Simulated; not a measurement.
# Al2O3 (R-3c):V_O, thermodynamic levels from a 80-atom cell, part 2 of 2

Charge states of V_O in Al2O3 (R-3c), set against the band edges. Model: a cell of 80 host atoms with 1 O taken out.

Place-levels on PBEsol runs: charge-transition levels and formation energies with image-charge correction and potential alignment at the atomic sites; PAW set soft_1.

So far. Step 3 (place-levels, PBEsol): Under PBEsol the gap is 6.04 eV, (+2/+1) 2.34, (+1/0) 2.81, (0/−1) 6.04 (with band filling) eV.

**4. The same at the relaxations' own k-points**

The relaxations' own energies give the levels at their sampling, for comparison.

levels.relax_mesh.yaml reads:

```yaml
host:
  run: host.relax.run
states: [qm1_M1.relax.run, q0.relax.run, qp1_M1.relax.run, qp2.relax.run]
chemical_potentials:
  O:
    energy: -558.291301
    dataset: <sha256 of the dataset>
```

Launch:

```sh
> dft place-levels levels.relax_mesh.yaml -- --threads 4 --pin off --max-ram 7536MiB
```

Numbers of over 12 decimals in the logs are rounded to 6 here.

Output:

```text
(+2/+1) 2.272 eV above the valence edge, 3.764 eV under the conduction edge
(+1/0) 2.741 eV above the valence edge, 3.296 eV under the conduction edge
[...]
formation energy of charge +2: +1.795 eV with the Fermi level at the valence edge
formation energy of charge +1: +4.068 eV with the Fermi level at the valence edge
formation energy of charge 0: +6.808 eV with the Fermi level at the valence edge
formation energy of charge -1: +12.878 eV with the Fermi level at the valence edge
  edges by pbesol, gap 6.036 eV; the host is sampled to repeats of 9.55 Å
[... the lines on each state left out ...]
```

The job ended after 0.13 s (4 threads of Arm Neoverse V1, shared host).

Levels between neighbouring charges, in eV above the valence top:

```csv
,gap (eV),(+2/+1),(+1/0),(0/−1)
"one point at (¼, ¼, ¼)",6.04,2.27,2.74,6.07
a 2×2×2 shifted mesh,6.04,2.34,2.81,6.04
```

Going from one point at (¼, ¼, ¼) to a 2×2×2 shifted mesh moves the levels that carry no band-filling term by up to 0.07 eV and formation energies against the elements by up to 0.12 eV; band-filling terms, which differ between samplings, are in these energies.

**5. Placing the levels, r2SCAN**

r2SCAN on the same structure is run to see how far the result rests on the functional, though not on the errors that semilocal functionals share; the sampling changes too, to one point at (¼, ¼, ¼), so differences hold both changes.

qm1_M1.r2scan/input.yaml reads:

```yaml
crystal:
  checkpoint: "../qm1_M1.relax.run"
  host: checkpoint
total_charge: -1
basis:
  ecutwfc: 500
  xc_grid: 2
hamiltonian:
  xc: r2scan
  pseudopotentials: { kind: paw, paw: { folder: soft_1 } }
kpoints:
  mp_grid: { grid: [1, 1, 1], shift: [0.25, 0.25, 0.25] }
magnetization:
  spin_polarized: true
  initial_magnetization: 1
  spin_locking: { lock_magnetization: hard }
scf:
  occupations: { method: fermi_dirac, width: 0.01 }
  max_iter: 100
output:
  forces: true
  eigenvalues: true
  charged_corrections:
    epsilon: [3.29, 3.29, 3.26]
    static_epsilon: [9.66, 9.66, 11.75]
    defect_position: [0.625, 0.277916, 0.472084]
checkpoint:
  write: "../qm1_M1.r2scan.run"
  compress: false
  write_wavefunctions: false
  write_every: 100000
```

Wall time 74 s (4 threads); peak memory 2.7 GiB; 4.8 min of CPU time.

levels.r2scan.yaml reads:

```yaml
host:
  run: host.r2scan.run
  levels_from: { run: edges.r2scan.run }
states: [qm1_M1.r2scan.run, q0.r2scan.run, qp1_M1.r2scan.run, qp2.r2scan.run]
geometry_from:
  qm1_M1.r2scan.run: qm1_M1.relax.run
  q0.r2scan.run: q0.relax.run
  qp1_M1.r2scan.run: qp1_M1.relax.run
  qp2.r2scan.run: qp2.relax.run
  host.r2scan.run: host.relax.run
chemical_potentials:
  O:
    energy: -565.989614
    dataset: <sha256 of the dataset>
```

Launch:

```sh
> dft place-levels levels.r2scan.yaml -- --threads 4 --pin off --max-ram 7536MiB
```

Output:

```text
(+2/+1) 2.555 eV above the valence edge, 4.476 eV under the conduction edge
(+1/0) 3.278 eV above the valence edge, 3.753 eV under the conduction edge
[...]
formation energy of charge +2: +1.546 eV with the Fermi level at the valence edge
formation energy of charge +1: +4.101 eV with the Fermi level at the valence edge
formation energy of charge 0: +7.379 eV with the Fermi level at the valence edge
formation energy of charge -1: +14.453 eV with the Fermi level at the valence edge
  edges by r2scan of host.levels_from (edges.r2scan.run), its mesh sampled to repeats of 33.41 Å (the valence edge +0.057 eV and the conduction edge -0.290 eV from those of the host's own run), gap 7.031 eV; the host is sampled to repeats of 9.55 Å
[... the lines on each state left out ...]
```

Run time: 0.28 s. Hardware: 4 threads.

Under r2SCAN the gap is 7.03 eV, (+2/+1) 2.55, (+1/0) 3.28, (0/−1) 7.07 (outside the gap) (with band filling) eV.

**6. Side by side**

Levels between neighbouring charges, in eV above each run's own valence top:

```csv
,gap (eV),(+2/+1),(+1/0),(0/−1),CPU time a state at this stage (restarts are quicker than cold starts)
"PBEsol, 2×2×2 shifted mesh",6.04,2.34,2.81,6.04,6.7 min
"r2SCAN on PBEsol structures, (¼, ¼, ¼)",7.03,2.55,3.28,7.07,3 min
```

**7. Outcome**

```yaml
gap_of_the_host: 6.04 eV (PBEsol)
level_plus_2_plus_1: 2.34 eV above the valence top
level_plus_1_over_0: 2.81 eV above the valence top
level_0_minus_1: 6.04 eV above the valence top, at the conduction bottom (6.92 eV above the valence top without the band-filling term)
lowest_of_the_charges_placed_just_above_the_valence_top_0p02_ev: +2
lowest_of_the_charges_placed_just_below_the_conduction_bottom_0p02_ev: 0
lowest_formation_energy_at_mid_gap_of_the_charges_run_al_rich: 1.77 eV
lowest_formation_energy_at_mid_gap_of_the_charges_run_o_rich: 6.92 eV
```

In words: Of the charges placed (−1, 0, +1 and +2), the lowest changes at 2.34 eV (+2/+1) and 2.81 eV (+1/0) above the valence top, in a gap of 6.04 eV. Charges above +2 were not placed, so these runs say nothing of levels that involve them. States placed: +2 at 0 μB; +1 at 1 μB; 0 at 0 μB; −1 at 1 μB. Other spin states or structures, where not listed, weren't placed. The program finds carriers beyond a band edge of the host and adds a band-filling term at charge −1 (-0.88 eV); steps to such a charge show no bound level, and a defect level inside a band would be read the same way. Going from one point at (¼, ¼, ¼) to a 2×2×2 shifted mesh moves the levels that carry no band-filling term by up to 0.07 eV and formation energies against the elements by up to 0.12 eV; band-filling terms, which differ between samplings, are in these energies. What this leaves open: PBEsol makes the gap too small and tends to spread out bound carriers; where a gas molecule sets a chemical potential or the host's formation energy, its binding is uncorrected; force components of up to 0.48 eV/Å remain in a run at the final settings.

Calculation against experiment:

```
                                                                                                 quantity  measured           PBEsol           r2SCAN
band gap (least gap of the host; the measured gap is an optical one, which needn't be the least gap) (eV)       8.7  6.04 (-2.66 eV)  7.03 (-1.67 eV)
```

Measured values from pmc:5906618 (2018).

**Verdict.** For the band gap, of the levels listed nearest comes r2SCAN (-1.67 eV, a clear miss) and farthest PBEsol (-2.66 eV, a clear miss). Local and semilocal functionals usually give gaps below the measured ones. An optical gap can lie under the band gap by the exciton's binding. Zero-point and thermal motion shift the measured gap.

[Logs are printed without paths, hosts, clocks, repeated set-up lines and the standing remarks that a program may print on its own settings, such as how far it seeks lower states.]

[Hosts, paths, dates, database ids (printed as entryN), source tags and the programs' standing remarks are cut or masked in the printed files.]

[Where a table of states has a column of steps, it counts the stored structures, which are thinned; the runs took as many ionic steps or more.]

[A defect's name tells the site on which it was built; relaxed atoms can leave that site.]

[For some hosts the program warned that the k-mesh of the response run may be too coarse for force constants and the static dielectric constant; such warnings are not shown here.]
